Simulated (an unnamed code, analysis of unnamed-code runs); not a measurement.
# SrMgF4 (Cmc2_1): V_F (site 2), q = +1

How does the lattice of SrMgF4 (Cmc2_1) respond to V_F (site 2) at charge +1, and which states lie at the filling edge? The model is a cell of 216 host atoms with 1 F taken out.

Method: plane-wave PAW DFT, PBEsol; relaxation and single points of a defect supercell at fixed charge in a uniform background, in the unnamed code.

**1. The structure**

The cell holds 215 atoms: 36 Sr, 36 Mg and 143 F. Its edges and angles: a = 11.789 Å, b = 16.816 Å, c = 15.006 Å, α = 90.0°, β = 105.2°, γ = 90.0°. It derives from SrMgF4 (space group Cmc2_1). Nearest the centre at fractional (0.280, 0.397, 0.339): Mg4 at 1.96 Å, Sr97 at 2.48 Å, Sr26 at 2.48 Å, F10 at 2.75 Å, F30 at 2.78 Å, F104 at 2.79 Å, F32 at 2.79 Å, F83 at 2.85 Å. The cell carries charge +1.

Screening for the image-charge correction: ε∞ = (2.24, 2.16, 2.21), ε0 = (7.57, 17.43, 8.17), computed on the host (DFPT, PBEsol).

The cell's shortest repeat is 11.8 Å.

**2. Geometry, PBEsol**

Each atom starts 0.08 Å or so off its site in a random direction. Forces are taken at the zone centre alone. The cell holds 1 electron fewer than the neutral one, with a uniform background that keeps it neutral on the whole.

The input, qp1.relax_smeared/input.yaml:

```yaml
crystal:
  lattice:
    - [3.92954241, 0.0, 0.0]
    - [0.0, 0.0, -5.60544455]
    - [-1.96477121, 7.24099397, 0.0]
  atoms:
    - { symbol: Sr, position: [0.65978086, 0.96071769, 0.31956173] }
    - { symbol: Sr, position: [0.34021914, 0.46071769, 0.68043828] }
    - { symbol: Mg, position: [0.08398641, 0.40507463, 0.16797282] }
    - { symbol: Mg, position: [0.91601359, 0.90507463, 0.83202718] }
    - { symbol: F, position: [0.16138361, 0.69183168, 0.32276723] }
    - { symbol: F, position: [0.83861639, 0.19183168, 0.67723277] }
    - { symbol: F, position: [0.96475312, 0.56635698, 0.92950623] }
    - { symbol: F, position: [0.03524688, 0.06635698, 0.07049377] }
    - { symbol: F, position: [0.20213449, 0.21277223, 0.40426898] }
    - { symbol: F, position: [0.79786551, 0.71277223, 0.59573102] }
    - { symbol: F, position: [0.58582845, 0.38026579, 0.17165689] }
    - { symbol: F, position: [0.41417155, 0.88026579, 0.82834311] }
  supercell: [3, 3, 2]
  defects: [{ vacancy: 29 }]
total_charge: 1
basis:
  ecutwfc: 420
  xc_grid: 2
hamiltonian:
  xc: pbesol
kpoints:
  mp_grid: { grid: [1, 1, 1] }
scf:
  occupations: { method: fermi_dirac, width: 0.01 }
  max_iter: 80
output:
  forces: true
  charged_corrections: { epsilon: [2.24, 2.16, 2.21], static_epsilon: [7.57, 17.43, 8.17] }
relax:
  f_tol: 0.01
  max_steps: 80
  random_displacement: { amplitude: 0.08, seed: 7 }
checkpoint:
  write: "../qp1.relax_smeared.run"
  compress: false
  write_wavefunctions: true
  write_every: 100000
```

Run with:

```sh
$ dft run input.yaml --threads 12 --pin off --max-ram 56524MiB --backend cuda --events-out ev --progress --plain --runs-dir out --max-vram 78GiB
```

Numbers of over 12 decimals in the logs are rounded to 6 here.

The log of the run:

```text
[... repeated set-up lines and file paths are left out, and long positions are rounded to six places ...]
Engine: dft, aarch64-unknown-linux-gnu
Pseudopotentials: kind: paw
Pseudopotential: Sr, paw, valence charge 10, recommended cutoff 420 eV (normal), Sr.paw
Pseudopotential: Mg, paw, valence charge 10, recommended cutoff 420 eV (normal), Mg.paw
Pseudopotential: F, paw, valence charge 7, recommended cutoff 420 eV (normal), F.paw
Functional definition: PBEsol
  exchange = pbesol_x
  correlation = pbesol_c
[...]
Crystal: 215 atoms, lattice volume = 2870.931 Å³
Basis set: ecut = 420 eV, 56191 PW (Γ), exchange–correlation on 160×240×216 points (8 copies of the dense FFT grid, shifted against one another)
Bands: 1075, of which v1, the nominal top of the filled ones, is band 860 counted from 1 (859 counted from 0)
Symmetry: 1 space group operations
k-points: 1
Non-local potential: Sr, projectors of the file, l = 0: 3, l = 1: 2, l = 2: 2
Non-local potential: Mg, projectors of the file, l = 0: 3, l = 1: 2, l = 2: 1
Non-local potential: F, projectors of the file, l = 0: 2, l = 1: 2, l = 2: 1
PAW form: soft (Blöchl's): semilocal exchange-correlation on the pseudo side does not see the compensation charge
PAW frozen core: Sr, regenerated for the run's functional, and the local potential with it (the file was generated under x = pbe(κ = 0.804, μ = 0.219515), c = pbe(β = 0.066725))
PAW frozen core: Mg, regenerated for the run's functional, and the local potential with it (the file was generated under x = pbe(κ = 0.804, μ = 0.219515), c = pbe(β = 0.066725))
PAW frozen core: F, regenerated for the run's functional, and the local potential with it (the file was generated under x = pbe(κ = 0.804, μ = 0.219515), c = pbe(β = 0.066725))
PAW one-centre angular grid: Sr, 110 points (default); XC on 64 Gauss nodes
PAW one-centre angular grid: Mg, 110 points (default); XC on 64 Gauss nodes
PAW one-centre angular grid: F, 110 points (default); XC on 64 Gauss nodes
Initial density: superposition of atomic densities (neutral atoms scaled as one to the charged cell's electrons: chi_scale 0, normalization atom), corrected by the library's trained network
Initial wavefunctions: pseudopotential atomic-orbital guess
[...]
Functional: x = pbesol(κ = 0.804, μ = 0.123457), c = pbesol(β = 0.046)
SCF iter   1: F=—  HF=-309417.652433 eV  |F-HF|=—  |Δ(HF+E_count)|=         —  Δρ=1.22e-2  dr2=3.05e0  ethr=1.77e-3  ⟨swp⟩=7.0  Hψ=4840  notcnv=0  defer=186
preconditioner: auto → Resta (q_TF=auto, 2.505 Å⁻¹)  ε∞=3.2  [insulator: Δε(μ)=4.243 eV  Ē_g=17.050 eV  σ=0.010 eV  W_gap=1.00  n_scr=766 (ndim 8)  ℏωp=25.6 eV  f_vac=0.106  D(μ)=0.00/eV (n_scr^D=0)  ε∞_Penn≈3.2]
SCF iter   2: F=—  HF=-309416.910290 eV  |F-HF|=—  |Δ(HF+E_count)|=   7.42e-1  Δρ=2.09e-3  dr2=2.64e-1  ethr=1.78e-4  ⟨swp⟩=2.0  Hψ=1923  notcnv=0  defer=208
[...]
SCF iter   9: F=-309416.854453 eV  HF=-309416.854453 eV  |F-HF|=3.49e-10  |Δ(HF+E_count)|=   5.17e-7  Δρ=3.96e-6  dr2=4.31e-7  ethr=1.45e-10  ⟨swp⟩=4.0  Hψ=3092  notcnv=0
SCF 1 converged in 9 iterations: F = -309416.854453 eV  dr2 = 4.31e-7
  greatest PAW one-centre occupation: 1.000 electrons in one spin orbital (limit 2), on the Mg atom at site 49 (counted from 0), in its partial waves of l = 0
relax step   1: F+E_penalty+E_count = -309416.85445340 eV  Δ(F+E_penalty+E_count) = +0.000e0 eV  max|allowed force component| = 1.871e0 eV/Å  Δτ_max = 0.0000 Å  (9 SCF iters, dr2 threshold 2.50e-6 eV, accepted)
[... the SCF cycles and remarks between the steps are left out from here to the last step ...]
relax step   2: F+E_penalty+E_count = -309420.68827921 eV  Δ(F+E_penalty+E_count) = -3.834e0 eV  max|allowed force component| = 1.168e0 eV/Å  Δτ_max = 0.1948 Å  (7 SCF iters, dr2 threshold 1.00e-4 eV, accepted)
relax step   3: F+E_penalty+E_count = -309422.94081020 eV  Δ(F+E_penalty+E_count) = -2.253e0 eV  max|allowed force component| = 2.422e-1 eV/Å  Δτ_max = 0.2000 Å  (7 SCF iters, dr2 threshold 8.52e-5 eV, accepted)
relax step   4: F+E_penalty+E_count = -309423.01340745 eV  Δ(F+E_penalty+E_count) = -7.260e-2 eV  max|allowed force component| = 9.959e-2 eV/Å  Δτ_max = 0.2000 Å  (7 SCF iters, dr2 threshold 3.67e-6 eV, accepted)
relax step   5: F+E_penalty+E_count = -309423.03093069 eV  Δ(F+E_penalty+E_count) = -1.752e-2 eV  max|allowed force component| = 1.342e-2 eV/Å  Δτ_max = 0.1121 Å  (7 SCF iters, dr2 threshold 6.20e-7 eV, accepted)
[...]
SCF 6 converged in 7 iterations: F = -309423.031838 eV  dr2 = 2.57e-8
relax step   6: F+E_penalty+E_count = -309423.03183752 eV  Δ(F+E_penalty+E_count) = -9.068e-4 eV  max|allowed force component| = 4.642e-3 eV/Å  Δτ_max = 0.0130 Å  (7 SCF iters, accepted)
[...]
SCF converged after 7 iterations
[...]
- { symbol: Mg, position: [0.693209, 0.136507, 0.583391] }
    - { symbol: Mg, position: [0.971333, 0.301547, 0.917311] }
    - { symbol: F, position: [0.721855, 0.230742, 0.664156] }
    - { symbol: F, position: [0.944973, 0.064452, 0.840269] }
    - { symbol: F, position: [0.987845, 0.189162, 0.965865] }
    - { symbol: F, position: [0.679369, 0.024556, 0.533792] }
    - { symbol: F, position: [0.737883, 0.071619, 0.700560] }
    - { symbol: F, position: [0.937999, 0.239851, 0.798529] }
    - { symbol: F, position: [0.859097, 0.133126, 0.576521] }
    - { symbol: F, position: [0.803136, 0.292750, 0.911048] }
    - { symbol: Sr, position: [0.885243, 0.652359, 0.155329] }
    - { symbol: Sr, position: [0.780636, 0.488768, 0.340918] }
    - { symbol: Mg, position: [0.696096, 0.467907, 0.086518] }
    - { symbol: Mg, position: [0.971864, 0.636919, 0.417346] }
    - { symbol: F, position: [0.720545, 0.563753, 0.162361] }
    - { symbol: F, position: [0.943457, 0.397595, 0.334622] }
    - { symbol: F, position: [0.989424, 0.521720, 0.462314] }
    - { symbol: F, position: [0.679948, 0.357397, 0.034609] }
    - { symbol: F, position: [0.734174, 0.403621, 0.203929] }
    - { symbol: F, position: [0.930097, 0.574103, 0.297262] }
    - { symbol: F, position: [0.868263, 0.460584, 0.097896] }
    - { symbol: F, position: [0.805896, 0.626141, 0.417076] }
    - { symbol: Sr, position: [0.888063, 0.655367, 0.663355] }
    - { symbol: Sr, position: [0.780971, 0.486922, 0.839734] }
    - { symbol: Mg, position: [0.695032, 0.469024, 0.583907] }
    - { symbol: Mg, position: [0.973044, 0.634049, 0.917427] }
    - { symbol: F, position: [0.722788, 0.563921, 0.662543] }
    - { symbol: F, position: [0.950074, 0.398647, 0.845248] }
    - { symbol: F, position: [0.982261, 0.522710, 0.969063] }
    - { symbol: F, position: [0.673810, 0.356001, 0.535329] }
    - { symbol: F, position: [0.739201, 0.404460, 0.702028] }
    - { symbol: F, position: [0.934889, 0.569741, 0.799939] }
    - { symbol: F, position: [0.860111, 0.458517, 0.579631] }
    - { symbol: F, position: [0.804194, 0.628670, 0.913151] }
    - { symbol: Sr, position: [0.885082, 0.984990, 0.157863] }
    - { symbol: Sr, position: [0.779972, 0.822020, 0.338691] }
    - { symbol: Mg, position: [0.694626, 0.800561, 0.083936] }
    - { symbol: Mg, position: [0.972940, 0.969562, 0.415934] }
    - { symbol: F, position: [0.721694, 0.895046, 0.163294] }
    - { symbol: F, position: [0.947459, 0.732690, 0.342070] }
    - { symbol: F, position: [0.986264, 0.857569, 0.465621] }
    - { symbol: F, position: [0.678670, 0.687522, 0.035214] }
    - { symbol: F, position: [0.735363, 0.736144, 0.201759] }
    - { symbol: F, position: [0.934432, 0.905568, 0.297928] }
    - { symbol: F, position: [0.860709, 0.792816, 0.081782] }
    - { symbol: F, position: [0.803925, 0.964038, 0.411117] }
    - { symbol: Sr, position: [0.885471, 0.986081, 0.656918] }
    - { symbol: Sr, position: [0.781708, 0.818023, 0.844121] }
    - { symbol: Mg, position: [0.694769, 0.802364, 0.583954] }
    - { symbol: Mg, position: [0.972085, 0.967594, 0.915075] }
    - { symbol: F, position: [0.718608, 0.898932, 0.658485] }
    - { symbol: F, position: [0.948411, 0.728969, 0.838603] }
    - { symbol: F, position: [0.992299, 0.854105, 0.964000] }
    - { symbol: F, position: [0.678667, 0.688592, 0.537264] }
    - { symbol: F, position: [0.734282, 0.739305, 0.703410] }
    - { symbol: F, position: [0.928672, 0.904072, 0.796946] }
    - { symbol: F, position: [0.862767, 0.793659, 0.587215] }
    - { symbol: F, position: [0.807877, 0.957230, 0.920897] }
```

The job ended after 12 s (1 × NVIDIA GB200 with 12 threads of Arm Neoverse V2, shared host; peak memory 2.7 GiB).

Step by step:

```csv
step,energy less that of the first step (eV),largest force component (eV/Å)
1,0.0000,1.8707
3,-6.0864,0.2422
5,-6.1765,0.0134
6,-6.1774,0.0046
```

The atoms that moved most (Å, from the sites as typed, ahead of the random displacement, the mean shift of all atoms taken out):

```csv
atom,dx,dy,dz,length
Sr1,-0.003,-0.319,0.214,0.384
F83,-0.064,-0.130,-0.223,0.267
F12,0.061,-0.123,-0.209,0.250
F32,0.235,0.066,0.051,0.249
F104,-0.223,0.058,0.047,0.235
F30,0.003,-0.142,0.183,0.232
F34,-0.003,-0.201,0.109,0.229
F24,0.004,0.210,-0.006,0.210
```

The largest force component ends at 0.0046 eV/Å, within the tolerance of 0.01 eV/Å. The energy fell by 6.18 eV, counted from the randomly displaced start.

The atoms nearest to the centre after the run:

```csv
atom,distance (Å)
Mg4,2.145
F30,2.553
F32,2.574
F10,2.579
F104,2.592
Sr97,2.613
Sr26,2.614
F83,2.623
F12,2.632
```

**3. Single point**

This run also reports how far each state near the gap is spread.

The input, qp1.point/input.yaml:

```yaml
crystal:
  checkpoint: "../qp1.relax_smeared.run"
  host: checkpoint
total_charge: 1
basis:
  ecutwfc: 420
  xc_grid: 2
hamiltonian:
  xc: pbesol
kpoints:
  mp_grid: { grid: [1, 1, 1] }
scf:
  occupations: { method: fermi_dirac, width: 0.01 }
  max_iter: 80
output:
  forces: true
  eigenvalues: true
  charged_corrections:
    epsilon: [2.24, 2.16, 2.21]
    static_epsilon: [7.57, 17.43, 8.17]
    defect_position: [0.279539, 0.397277, 0.338616]
  eigenstates: { localisation: true }
  populations: true
  band_densities: [{ bands: [v1, v1] }, { bands: [c1, c1] }]
  write_density: true
  write_potential: true
  volumetric_format: npy
checkpoint:
  read: "../qp1.relax_smeared.run"
  write: "../qp1.point.run"
  compress: false
  write_wavefunctions: false
  write_every: 100000
```

The log of the run:

```text
crystal.checkpoint: the structure is that of <dir>, a `relax` run, at its step 6: its result, under pbesol at a charge of 1 e; 215 atoms read, 0 with a starting moment; crystal.structure_sha256 for th [...]
[...]
Crystal: 215 atoms, lattice volume = 2870.931 Å³
Basis set: ecut = 420 eV, 56191 PW (Γ), exchange–correlation on 160×240×216 points (8 copies of the dense FFT grid, shifted against one another)
Bands: 1075, of which v1, the nominal top of the filled ones, is band 860 counted from 1 (859 counted from 0)
[...]
SCF iter   2: F=-309423.031838 eV  HF=-309423.031838 eV  |F-HF|=5.06e-9  |Δ(HF+E_count)|=  9.90e-10  Δρ=3.40e-7  dr2=3.46e-9  ethr=1.49e-12  ⟨swp⟩=8.0  Hψ=6196  notcnv=0
SCF 1 converged in 2 iterations: F = -309423.031838 eV  dr2 = 3.46e-9
[...]
SCF converged after 2 iterations
Free energy (F): -309423.031838 eV
[...]
Fermi energy:    6.273426 eV
[...]
spilling = 0.006343 (of n_electrons = 1720.000000)
--- Band densities, each state counted as filled ---
[...]
```

Wall time 5 s (1 × NVIDIA GB200 with 12 threads); peak memory 2.5 GiB; 27 s of CPU time.

States next to the filling edge at the first k-point, on the run's own zero (eigenstates.tsv). The participation number counts the atoms that a state is spread over, of 215; bands count from 0.

```csv
spin,band,energy (eV),occupation,participation,largest share on,share
both,854,2.912,2.00,32.3,F136,0.12
both,855,2.919,2.00,36.7,F94,0.08
both,856,2.933,2.00,35.1,F197,0.08
both,857,2.939,2.00,33.4,F203,0.09
both,858,2.945,2.00,33.3,F70,0.07
both,859,2.973,2.00,18.7,F208,0.19
both,860,9.573,0.00,60.6,Mg4,0.06
both,861,10.161,0.00,43.7,Mg4,0.08
both,862,10.575,0.00,148.8,F7,0.02
both,863,10.693,0.00,100.6,F175,0.03
both,864,10.804,0.00,103.7,F155,0.02
```

Under PBEsol at the zone centre alone, the highest filled state is spread over 19 of 215 atoms, and the lowest empty one, 6.60 eV above it, is spread over 61 of 215 atoms.

From the caveats of place-levels on the PBEsol run of this state at the zone centre alone, each cut to its opening words:

- charge +1: it parts from the run at its places by a charge that spreads by about 2.9 Å along one vector (2 Å or more is wide), by its potential at epsilon [2.24, 2.16, [...]
- charge +1: its only k-point is the zone centre, where a defect's energies can be off by tenths of an eV or more
- charge +1: its displacements don't fall off away from the defect: farther atoms stand 0.043 Å off the host's places

**4. Summary of results**

```yaml
charge: +1
total_moment: none, the run has no spin polarisation
energy_gained_in_the_first_finished_relaxation_of_this_state_as_set_up: 6.18 eV, from the randomly displaced start
largest_displacement_from_the_ideal_sites: 0.38 Å
atoms_nearest_to_the_centre: Mg 2.14, F 2.55, F 2.57, F 2.58, F 2.59, Sr 2.61, Sr 2.61, F 2.62, F 2.63 Å
highest_filled_state_at_the_first_k_point: spread over 19 of 215 atoms
lowest_empty_state_at_the_first_k_point: 6.60 eV above it, spread over 61 of 215 atoms
```

**Reading.** At charge +1 the cell relaxes by 6.18 eV from its start (a figure that depends in part on that start) in its first finished relaxation; after the last one (PBEsol) atoms stand up to 0.38 Å from the ideal sites; at the first k-point the highest filled state is spread over 19 of 215 atoms and the lowest empty one lies 6.60 eV above it. place-levels (PBEsol) holds charge +1 at 0 μB, and puts (+1/0) at 5.83 eV above the valence top, with a gap of 6.80 eV. The energy fell by 6.177 eV from the randomly displaced start; against the sites as typed, Sr1 ends farthest off, by 0.38 Å, once the mean shift is taken out. Against a neutral run at the same places, place-levels reads the difference in charge as wide (2.85 Å where it is widest against the cell, wide from 1.97 Å); the carrier so read can be that of either run. Keep in mind: PBEsol makes the gap too small and tends to spread out bound carriers.

[Logs are printed without paths, hosts, clocks, repeated set-up lines and the standing remarks that a program may print on its own settings, such as how far it seeks lower states.]

[Hosts, paths, dates, database ids (printed as entryN), source tags and the programs' standing remarks are cut or masked in the printed files.]

[A defect's name tells the site on which it was built; relaxed atoms can leave that site.]

[For some hosts the program warned that the k-mesh of the response run may be too coarse for force constants and the static dielectric constant; such warnings are not shown here.]
